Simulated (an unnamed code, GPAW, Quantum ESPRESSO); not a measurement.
# Angle-resolved view of monolayer T-SnS2, part 4 of 6

Wanted: the bands by layer, the work function or ionisation potential, and valence spectra of monolayer T-SnS2. Spin–orbit coupling is left out of the bands unless a step names it.

unnamed code, Quantum ESPRESSO 7.5 and GPAW 26.7.0; DFT, LDA, plane-wave PAW, default files, scalar-relativistic (the session's first sound run).

So far, gap on the k-mesh (eV): step 2 (the crystal that the slab is cut from) 1.23.

### 6. Quantum ESPRESSO: planar potential

Level of this step: DFT, LDA, plane waves, ultrasoft GBRV pseudopotentials, scalar-relativistic (Quantum ESPRESSO).

pp.x writes the bare plus Hartree potential and average.x takes its planar mean, whose flat part in the vacuum is the vacuum level.

File pp.in:

```
&inputpp
  prefix = 'pes'
  outdir = './tmp'
  filplot = 'v.dat'
  plot_num = 11
/
```

File average.in:

```
1
v.dat
1.0
400
3
3.779
```

The run is started by

```sh
OMP_NUM_THREADS=1 pp.x -in pp.in > pp.out
OMP_NUM_THREADS=1 average.x < average.in > average.out
```

Log:

```text
[banner, memory and clock lines left out]
Program POST-PROC v.7.5 starts

          URL

     ./tmp/pes.save/

     IMPORTANT: XC functional enforced from input :
     Exchange-correlation= PZ
                           (   1   1   0   0   0   0   0)
     Any further DFT definition will be discarded
     Please, verify this is what you really want

     G-vector sticks info

     negative rho (up, down):  4.648E-05 0.000E+00

     Calling punch_plot, plot_num =  11
     Writing data to file  v.dat
     Message from routine chdens:
     namelist plot not found or invalid, exiting
```

This step gave:

```
ionisation potential, upper face                                    : 6.838 eV
upper vacuum level less the lowest empty level (Kohn–Sham affinity) : 5.376 eV
ionisation potential, lower face                                    : 6.838 eV
```

From the valence-band maximum. The planar mean, electrostatic potential by z:

z (Å), planar mean, electrostatic potential (eV) and a bar from the least value:
```
      0.0        6.8 ##############################
      0.5        6.8 ##############################
      1.0        6.8 ##############################
      1.5        6.8 ##############################
      2.0        6.8 ##############################
      2.5        6.8 ##############################
      3.0        6.8 ##############################
      3.5        6.8 ##############################
      4.0        6.8 ##############################
      4.5        6.8 ##############################
      5.0        6.8 ##############################
      5.5        6.8 ##############################
      6.0        6.5 #############################
      6.5        5.0 ###########################
      7.0       -1.4 #################
      7.5       -9.3 #####
      8.0       -5.5 ###########
      8.5       -8.6 ######
      9.0      -12.8 
      9.5       -7.7 ########
     10.0       -6.1 ##########
     10.5       -9.0 ######
     11.0       -0.1 ###################
     11.5        5.3 ############################
     12.0        6.5 ##############################
     12.5        6.8 ##############################
     13.0        6.8 ##############################
     13.5        6.8 ##############################
     14.0        6.8 ##############################
     14.5        6.8 ##############################
     15.0        6.8 ##############################
     15.5        6.8 ##############################
     16.0        6.8 ##############################
     16.5        6.8 ##############################
     17.0        6.8 ##############################
     17.5        6.8 ##############################
```

### 7. Projected DOS and spectra

projwfc.x splits the states by atom and shell, which the spectra need, since each shell has its own cross section.

File projwfc.in:

```
&projwfc
  prefix = 'pes'
  outdir = './tmp'
  filpdos = 'pes'
  ngauss = 0
  degauss = 0.00882
  DeltaE = 0.05
  Emin = -31.9
  Emax = 10.1
/
```

The run is started by

```sh
OMP_NUM_THREADS=1 mpirun -n 4 projwfc.x -in projwfc.in > projwfc.out
```

Log:

```text
[banner, memory and clock lines left out]
Program PROJWFC v.7.5 starts

          URL

     ./tmp/pes.save/

     IMPORTANT: XC functional enforced from input :
     Exchange-correlation= PZ
                           (   1   1   0   0   0   0   0)
     Any further DFT definition will be discarded
     Please, verify this is what you really want

     negative rho (up, down):  4.648E-05 0.000E+00

     Gaussian broadening (read from input): ngauss,degauss=   0    0.008820

     Calling projwave ....
     one sub-group per band group will be used

     linear algebra parallelized on   4 procs

  Problem Sizes
  natomwfc =           17
  nx       =            9
  nbnd     =           21
  nkstot   =           19
  npwx     =         1462
  nkb      =           54

     Atomic states used for projection
     (read from pseudopotential files):

     state #   1: atom   1 (S  ), wfc  1 (l=0 m= 1)
     state #   2: atom   1 (S  ), wfc  2 (l=1 m= 1)
     state #   3: atom   1 (S  ), wfc  2 (l=1 m= 2)
     state #   4: atom   1 (S  ), wfc  2 (l=1 m= 3)
     state #   5: atom   2 (Sn ), wfc  1 (l=2 m= 1)
     state #   6: atom   2 (Sn ), wfc  1 (l=2 m= 2)
     state #   7: atom   2 (Sn ), wfc  1 (l=2 m= 3)
     state #   8: atom   2 (Sn ), wfc  1 (l=2 m= 4)
     state #   9: atom   2 (Sn ), wfc  1 (l=2 m= 5)
     state #  10: atom   2 (Sn ), wfc  2 (l=0 m= 1)
     state #  11: atom   2 (Sn ), wfc  3 (l=1 m= 1)
     state #  12: atom   2 (Sn ), wfc  3 (l=1 m= 2)
     state #  13: atom   2 (Sn ), wfc  3 (l=1 m= 3)
     state #  14: atom   3 (S  ), wfc  1 (l=0 m= 1)
     state #  15: atom   3 (S  ), wfc  2 (l=1 m= 1)
     state #  16: atom   3 (S  ), wfc  2 (l=1 m= 2)
     state #  17: atom   3 (S  ), wfc  2 (l=1 m= 3)

 k =   0.0000000000  0.0000000000  0.0000000000
==== e(   1) =   -23.17442 eV ====
     psi = 0.410*[#   8]+0.410*[#   9]+0.087*[#   6]+0.087*[#   7]+0.001*[#   3]
          +0.001*[#   4]+0.001*[#  16]+0.001*[#  17]
    |psi|^2 = 1.000
==== e(   2) =   -23.17442 eV ====
     psi = 0.410*[#   8]+0.410*[#   9]+0.087*[#   6]+0.087*[#   7]+0.001*[#   3]
          +0.001*[#   4]+0.001*[#  16]+0.001*[#  17]
    |psi|^2 = 1.000
==== e(   3) =   -23.11279 eV ====
     psi = 0.997*[#   5]+0.001*[#   2]+0.001*[#  15]
    |psi|^2 = 1.000
==== e(   4) =   -23.08247 eV ====
     psi = 0.412*[#   6]+0.412*[#   7]+0.088*[#   8]+0.088*[#   9]
    |psi|^2 = 1.000
==== e(   5) =   -23.08247 eV ====
     psi = 0.412*[#   6]+0.412*[#   7]+0.088*[#   8]+0.088*[#   9]
    |psi|^2 = 1.000
==== e(   6) =   -16.29352 eV ====
     psi = 0.334*[#  10]+0.305*[#   1]+0.305*[#  14]+0.026*[#   2]+0.026*[#  15]

    |psi|^2 = 0.997
==== e(   7) =   -14.34006 eV ====
     psi = 0.373*[#   1]+0.373*[#  14]+0.252*[#  11]
    |psi|^2 = 0.999
==== e(   8) =    -7.54929 eV ====
     psi = 0.243*[#   2]+0.243*[#  15]+0.207*[#  10]+0.148*[#   1]+0.148*[#  14]
          +0.002*[#   5]
    |psi|^2 = 0.992
==== e(   9) =    -3.49142 eV ====
     psi = 0.485*[#   2]+0.485*[#  15]+0.015*[#  11]+0.004*[#   1]+0.004*[#  14]

    |psi|^2 = 0.993
==== e(  10) =    -2.90899 eV ====
     psi = 0.208*[#   3]+0.208*[#   4]+0.208*[#  16]+0.208*[#  17]+0.079*[#  12]
          +0.079*[#  13]
    |psi|^2 = 0.991
==== e(  11) =    -2.90899 eV ====
     psi = 0.208*[#   3]+0.208*[#   4]+0.208*[#  16]+0.208*[#  17]+0.079*[#  12]
          +0.079*[#  13]
    |psi|^2 = 0.991
==== e(  12) =    -2.47477 eV ====
     psi = 0.244*[#   3]+0.244*[#   4]+0.244*[#  16]+0.244*[#  17]+0.002*[#   8]
          +0.002*[#   9]+0.001*[#   6]+0.001*[#   7]
    |psi|^2 = 0.981
==== e(  13) =    -2.47477 eV ====
     psi = 0.244*[#   3]+0.244*[#   4]+0.244*[#  16]+0.244*[#  17]+0.002*[#   8]
          +0.002*[#   9]+0.001*[#   6]+0.001*[#   7]
    |psi|^2 = 0.981
==== e(  14) =     0.15826 eV ====
     psi = 0.437*[#  10]+0.203*[#   2]+0.203*[#  15]+0.044*[#   1]+0.044*[#  14]

    |psi|^2 = 0.930
==== e(  15) =     1.37871 eV ====
     psi = 0.651*[#  11]+0.108*[#   1]+0.108*[#  14]+0.008*[#   2]+0.008*[#  15]

    |psi|^2 = 0.883
==== e(  16) =     3.02859 eV ====
     psi = 0.377*[#  12]+0.377*[#  13]+0.038*[#   3]+0.038*[#   4]+0.038*[#  16]
          +0.038*[#  17]
    |psi|^2 = 0.906
[...]
psi = 0.377*[#  12]+0.377*[#  13]+0.038*[#   3]+0.038*[#   4]+0.038*[#  16]
          +0.038*[#  17]
[...]
psi = 0.004*[#  10]
[...]
psi = 0.008*[#  11]+0.001*[#   1]+0.001*[#  14]
[...]
psi = 0.009*[#  11]+0.001*[#   1]+0.001*[#  14]
[...]
k =   0.0000000000  0.0962250449  0.0000000000
[...]
psi = 0.396*[#   8]+0.396*[#   9]+0.100*[#   6]+0.100*[#   7]+0.001*[#   5]
          +0.001*[#   3]+0.001*[#   4]+0.001*[#  16]+0.001*[#  17]
[...]
psi = 0.397*[#   8]+0.397*[#   9]+0.100*[#   6]+0.100*[#   7]+0.001*[#   3]
          +0.001*[#   4]+0.001*[#  16]+0.001*[#  17]
[...]
psi = 0.993*[#   5]+0.002*[#   6]+0.002*[#   7]+0.001*[#   2]+0.001*[#  15]

[...]
psi = 0.399*[#   6]+0.399*[#   7]+0.101*[#   8]+0.101*[#   9]
[...]
+0.010*[#  12]+0.010*[#  13]+0.002*[#   3]+0.002*[#   4]+0.002*[#  16]
          +0.002*[#  17]
[...]
psi = 0.378*[#   1]+0.378*[#  14]+0.241*[#  11]
[...]
+0.002*[#   3]+0.002*[#   4]+0.002*[#  16]+0.002*[#  17]+0.002*[#   5]

[...]
+0.140*[#  15]+0.062*[#  12]+0.062*[#  13]+0.020*[#  10]
[...]
+0.042*[#  17]+0.023*[#  11]+0.017*[#  12]+0.017*[#  13]+0.007*[#  10]
          +0.006*[#   1]+0.006*[#  14]
[...]
+0.086*[#  13]
[...]
+0.013*[#   1]+0.013*[#  14]+0.010*[#   2]+0.010*[#  15]+0.006*[#  10]
          +0.002*[#  12]+0.002*[#  13]+0.001*[#   8]+0.001*[#   9]
[...]
+0.002*[#  13]+0.001*[#   8]+0.001*[#   9]+0.001*[#   6]+0.001*[#   7]

[...]
+0.032*[#   3]+0.032*[#   4]+0.032*[#  16]+0.032*[#  17]
[...]
+0.017*[#  16]+0.017*[#  17]+0.016*[#  12]+0.016*[#  13]+0.008*[#   2]
          +0.008*[#  15]
[...]
+0.035*[#  17]+0.019*[#  11]+0.010*[#   1]+0.010*[#  14]+0.009*[#   2]
          +0.009*[#  15]
[...]
+0.043*[#  17]
[...]
+0.001*[#  14]
[...]
+0.001*[#  10]
[...]
psi = 0.005*[#  12]+0.005*[#  13]
[...]
psi = 0.014*[#  11]+0.002*[#   1]+0.002*[#  14]
[...]
+0.001*[#   4]+0.001*[#  16]+0.001*[#  17]
[...]
psi = 0.417*[#   8]+0.417*[#   9]+0.083*[#   6]+0.083*[#   7]
[...]
+0.004*[#   9]+0.003*[#   2]+0.003*[#  15]
[...]
+0.043*[#   2]+0.043*[#  15]+0.005*[#   1]+0.005*[#  14]
[...]
psi = 0.007*[#  10]
[...]
psi = 0.009*[#  10]
[...]
k =   0.0833333333  0.1443375673  0.0000000000
[...]
+0.001*[#   3]+0.001*[#   4]+0.001*[#  16]+0.001*[#  17]
[...]
psi = 0.956*[#   5]+0.021*[#   6]+0.021*[#   7]
[...]
psi = 0.372*[#   6]+0.372*[#   7]+0.128*[#   8]+0.128*[#   9]
[...]
+0.011*[#  14]+0.002*[#   8]+0.002*[#   9]
[...]
k =   0.0833333333  0.2405626122  0.0000000000
[...]
+0.002*[#  14]+0.001*[#   6]+0.001*[#   7]
[...]
k =   0.0833333333  0.3367876570  0.0000000000
[...]
psi = 0.002*[#  11]+0.002*[#  12]+0.002*[#  13]
[...]
k =   0.0833333333  0.4330127019  0.0000000000
[...]
+0.153*[#  17]+0.002*[#   6]+0.002*[#   7]
[...]
+0.002*[#   4]+0.002*[#  16]+0.002*[#  17]
[...]
psi = 0.003*[#  10]
[...]
k =   0.0833333333  0.5292377468  0.0000000000
[...]
+0.001*[#  13]+0.001*[#   6]+0.001*[#   7]
[...]
k =   0.1666666667  0.2886751346  0.0000000000
[...]
psi = 0.288*[#   6]+0.288*[#   7]+0.211*[#   8]+0.211*[#   9]
[...]
psi = 0.001*[#   2]+0.001*[#  15]
[...]
k =   0.1666666667  0.3849001795  0.0000000000
[...]
k =   0.1666666667  0.4811252244  0.0000000000
[...]
+0.018*[#  11]+0.004*[#  10]
[...]
k =   0.1666666667  0.5773502692  0.0000000000
[...]
psi = 0.389*[#   8]+0.389*[#   9]+0.111*[#   6]+0.111*[#   7]
[...]
+0.005*[#   2]+0.005*[#  15]
[...]
psi = 0.002*[#   2]+0.002*[#  15]+0.001*[#  12]+0.001*[#  13]
[...]
k =   0.2500000000  0.4330127019  0.0000000000
[...]
+0.006*[#  14]+0.002*[#   2]+0.002*[#  15]
[...]
+0.002*[#   1]+0.002*[#  14]
[...]
psi = 0.278*[#   8]+0.278*[#   9]+0.220*[#   6]+0.220*[#   7]
[...]
+0.006*[#  17]+0.001*[#   8]+0.001*[#   9]
[...]
+0.096*[#  12]+0.096*[#  13]+0.028*[#   2]+0.028*[#  15]
[...]
+0.149*[#  17]+0.010*[#  10]+0.002*[#   6]+0.002*[#   7]
[...]
+0.022*[#   2]+0.022*[#  15]+0.003*[#  12]+0.003*[#  13]
[...]
+0.002*[#  10]
[...]
+0.006*[#  15]
[...]
psi = 0.006*[#  10]
[...]
+0.001*[#   3]+0.001*[#   4]+0.001*[#  16]+0.001*[#  17]
[...]
psi = 0.002*[#  10]
[...]
+0.005*[#  16]+0.005*[#  17]+0.002*[#   2]+0.002*[#  15]
[...]
k =   0.2500000000  0.5292377468  0.0000000000
[...]
+0.006*[#  14]+0.003*[#   5]+0.002*[#   2]+0.002*[#  15]
[...]
+0.003*[#  14]+0.002*[#   5]
[...]
+0.002*[#   9]
[...]
+0.002*[#   2]+0.002*[#  15]
[...]
+0.019*[#   1]+0.019*[#  14]+0.003*[#   2]+0.003*[#  15]
[...]
+0.021*[#  14]
[...]
+0.005*[#  10]
[...]
+0.024*[#  14]
[...]
+0.003*[#  14]+0.002*[#   6]+0.002*[#   7]
[...]
+0.002*[#  10]+0.001*[#   6]+0.001*[#   7]
[...]
+0.012*[#   2]+0.012*[#  15]
[...]
+0.001*[#  11]
[...]
+0.002*[#  15]
[...]
psi = 0.004*[#  10]
[...]
+0.002*[#  17]+0.001*[#  12]+0.001*[#  13]
[...]
+0.003*[#  16]+0.003*[#  17]+0.003*[#  10]
[...]
+0.004*[#  16]+0.004*[#  17]+0.003*[#   2]+0.003*[#  15]
[...]
k =   0.3333333333  0.5773502692  0.0000000000
[...]
+0.004*[#  14]+0.001*[#   2]+0.001*[#  15]
[...]
+0.004*[#  14]+0.001*[#   2]+0.001*[#  15]
[...]
psi = 0.333*[#   8]+0.333*[#   9]+0.166*[#   6]+0.166*[#   7]
[...]
psi = 0.333*[#   8]+0.333*[#   9]+0.166*[#   6]+0.166*[#   7]
[...]
psi = 0.999*[#   5]
[...]
+0.003*[#  15]+0.003*[#   6]+0.003*[#   7]+0.002*[#   8]+0.002*[#   9]

[...]
+0.003*[#  15]+0.003*[#   6]+0.003*[#   7]+0.002*[#   8]+0.002*[#   9]

[...]
+0.116*[#  17]+0.088*[#   2]+0.088*[#  15]+0.042*[#   1]+0.042*[#  14]

[...]
+0.116*[#  17]+0.088*[#   2]+0.088*[#  15]+0.042*[#   1]+0.042*[#  14]

[...]
psi = 0.308*[#   2]+0.308*[#  15]+0.089*[#   3]+0.089*[#   4]+0.089*[#  16]
          +0.089*[#  17]+0.005*[#  12]+0.005*[#  13]+0.004*[#   1]+0.004*[#  14]
          +0.001*[#   6]+0.001*[#   7]
[...]
psi = 0.308*[#   2]+0.308*[#  15]+0.089*[#   3]+0.089*[#   4]+0.089*[#  16]
          +0.089*[#  17]+0.005*[#  12]+0.005*[#  13]+0.004*[#   1]+0.004*[#  14]
          +0.001*[#   6]+0.001*[#   7]
[...]
==== e(  14) =     0.24766 eV ====
     psi = 0.358*[#  10]+0.146*[#   3]+0.146*[#   4]+0.146*[#  16]+0.146*[#  17]

    |psi|^2 = 0.943
==== e(  15) =     3.60813 eV ====
     psi = 0.220*[#  12]+0.220*[#  13]+0.087*[#   2]+0.087*[#  15]+0.038*[#   3]
          +0.038*[#   4]+0.038*[#  16]+0.038*[#  17]+0.024*[#   1]+0.024*[#  14]

    |psi|^2 = 0.812
==== e(  16) =     3.60813 eV ====
     psi = 0.220*[#  12]+0.220*[#  13]+0.087*[#   2]+0.087*[#  15]+0.038*[#   3]
          +0.038*[#   4]+0.038*[#  16]+0.038*[#  17]+0.024*[#   1]+0.024*[#  14]

    |psi|^2 = 0.812
==== e(  17) =     5.24055 eV ====
     psi = 0.537*[#  11]+0.084*[#   3]+0.084*[#   4]+0.084*[#  16]+0.084*[#  17]

    |psi|^2 = 0.872
==== e(  18) =     6.12210 eV ====
     psi = 0.018*[#  10]+0.003*[#   3]+0.003*[#   4]+0.003*[#  16]+0.003*[#  17]

    |psi|^2 = 0.029
==== e(  19) =     6.76328 eV ====
     psi = 0.003*[#  12]+0.003*[#  13]
    |psi|^2 = 0.010
==== e(  20) =     6.76331 eV ====
     psi = 0.003*[#  12]+0.003*[#  13]
    |psi|^2 = 0.010
==== e(  21) =     6.92134 eV ====
     psi = 0.044*[#  11]+0.003*[#   3]+0.003*[#   4]+0.003*[#  16]+0.003*[#  17]

    |psi|^2 = 0.054

Lowdin Charges:

     Atom #   1: total charge =   6.3227, s =  1.8190,
     Atom #   1: total charge =   6.3227, p =  4.5037, pz=  1.5998, px=  1.4520, py=  1.4520,
     Atom #   1: total charge =   6.3227, d =  0.0000, dz2=  0.0000, dxz=  0.0000, dyz=  0.0000, dx2-y2=  0.0000, dxy=  0.0000,
     Atom #   2: total charge =  13.2254, s =  1.1791,
     Atom #   2: total charge =  13.2254, p =  2.0491, pz=  0.6743, px=  0.6874, py=  0.6874,
     Atom #   2: total charge =  13.2254, d =  9.9971, dz2=  1.9996, dxz=  1.9995, dyz=  1.9995, dx2-y2=  1.9993, dxy=  1.9993,
     Atom #   3: total charge =   6.3227, s =  1.8190,
     Atom #   3: total charge =   6.3227, p =  4.5037, pz=  1.5998, px=  1.4520, py=  1.4520,
     Atom #   3: total charge =   6.3227, d =  0.0000, dz2=  0.0000, dxz=  0.0000, dyz=  0.0000, dx2-y2=  0.0000, dxy=  0.0000,
     Spilling Parameter:   0.0050
```

Numbers from this step:

```yaml
gap_from_the_dos_mesh: 1.462 eV
share_of_occupied_states_in_no_projected_shell: 0.0049 of the occupied states in the window
```

The DOS has structure finer than the step of the table below, so its rows give means over 1 eV, whole bins alone (the curve runs from -21.2 to 7.70 eV). Peaks (eV: height): total -20.7: 36.2, -11.1: 5.08, -0.4: 5.47, 6.1: 6.53; S 3p -2.3: 2.7, -1.0: 3.46, -0.4: 5.28, 6.1: 1.59; S 3s -11.1: 4.41; Sn 5p -2.3: 0.718, 5.1: 1.44, 6.1: 2.54, 6.5: 1.58; Sn 5s -6.9: 0.829, -6.3: 0.385, 2.6: 0.858, 3.0: 0.581.

DOS against E, zero at the valence-band maximum; means over each step; values in states/eV/cell:

| E (eV) | total | S 3p | S 3s | Sn 5p | Sn 5s | Sn 4d |
| --- | --- | --- | --- | --- | --- | --- |
| -20 | 0.255 | 2.6e-4 | 3.8e-5 | 4.8e-5 | 6.6e-6 | 0.255 |
| -19 | 0 | 0 | 0 | 0 | 0 | 0 |
| -18 | 0 | 0 | 0 | 0 | 0 | 0 |
| -17 | 0 | 0 | 0 | 0 | 0 | 0 |
| -16 | 0 | 0 | 0 | 0 | 0 | 0 |
| -15 | 0 | 0 | 0 | 0 | 0 | 0 |
| -14 | 0.239 | 0.0139 | 0.143 | 0.0105 | 0.0704 | 1.8e-4 |
| -13 | 0.646 | 0.0404 | 0.391 | 0.0850 | 0.128 | 7.2e-4 |
| -12 | 1.38 | 0.0365 | 0.989 | 0.279 | 0.0646 | 0.00416 |
| -11 | 1.74 | 0.0178 | 1.49 | 0.175 | 0.0379 | 0.0203 |
| -10 | 0 | 0 | 0 | 0 | 0 | 0 |
| -9 | 0 | 0 | 0 | 0 | 0 | 0 |
| -8 | 6.0e-4 | 2.3e-4 | 0 | 0 | 3.6e-4 | 0 |
| -7 | 0.940 | 0.367 | 0.0922 | 0.00537 | 0.467 | 0.00139 |
| -6 | 0.623 | 0.228 | 0.131 | 0.00683 | 0.251 | 4.9e-4 |
| -5 | 0.714 | 0.346 | 0.145 | 0.0963 | 0.120 | 5.4e-4 |
| -4 | 1.36 | 0.851 | 0.0729 | 0.421 | 0.00147 | 0.00228 |
| -3 | 1.67 | 1.13 | 0.0669 | 0.439 | 0.0141 | 0.00244 |
| -2 | 1.90 | 1.43 | 0.0638 | 0.381 | 0.0116 | 0.00251 |
| -1 | 3.08 | 2.87 | 0.0272 | 0.127 | 0.0112 | 0.0101 |
| 0 | 1.71 | 1.66 | 0.00519 | 0.0201 | 0.00153 | 0.00737 |
| 1 | 0.0386 | 0.0194 | 3.8e-4 | 2.5e-4 | 0.0149 | 3.6e-5 |
| 2 | 0.786 | 0.411 | 0.00695 | 0.0220 | 0.288 | 4.6e-4 |
| 3 | 1.18 | 0.620 | 0.0147 | 0.0417 | 0.432 | 4.0e-4 |
| 4 | 0.108 | 0.00913 | 0.0191 | 0.0668 | 1.1e-4 | 0 |
| 5 | 1.45 | 0.290 | 0.129 | 0.783 | 0.0156 | 8.4e-5 |
| 6 | 3.70 | 0.864 | 0.100 | 1.52 | 0.00641 | 2.2e-4 |
| 7 | 2.95 | 0.413 | 0.0272 | 0.719 | 0.00651 | 1.5e-4 |

(Continued in part 5 of 6.)

[Logs are printed without paths, hosts, clocks, repeated set-up lines and the standing remarks that a program may print on its own settings, such as how far it seeks lower states.]

[Hosts, paths, dates, database ids (printed as entryN), source tags and the programs' standing remarks are cut or masked in the printed files.]

[Maps of the electrostatic potential energy from the unnamed code leave out the sawtooth potential of an applied field or a dipole correction, so their vacuum need not be flat; work functions include it.]
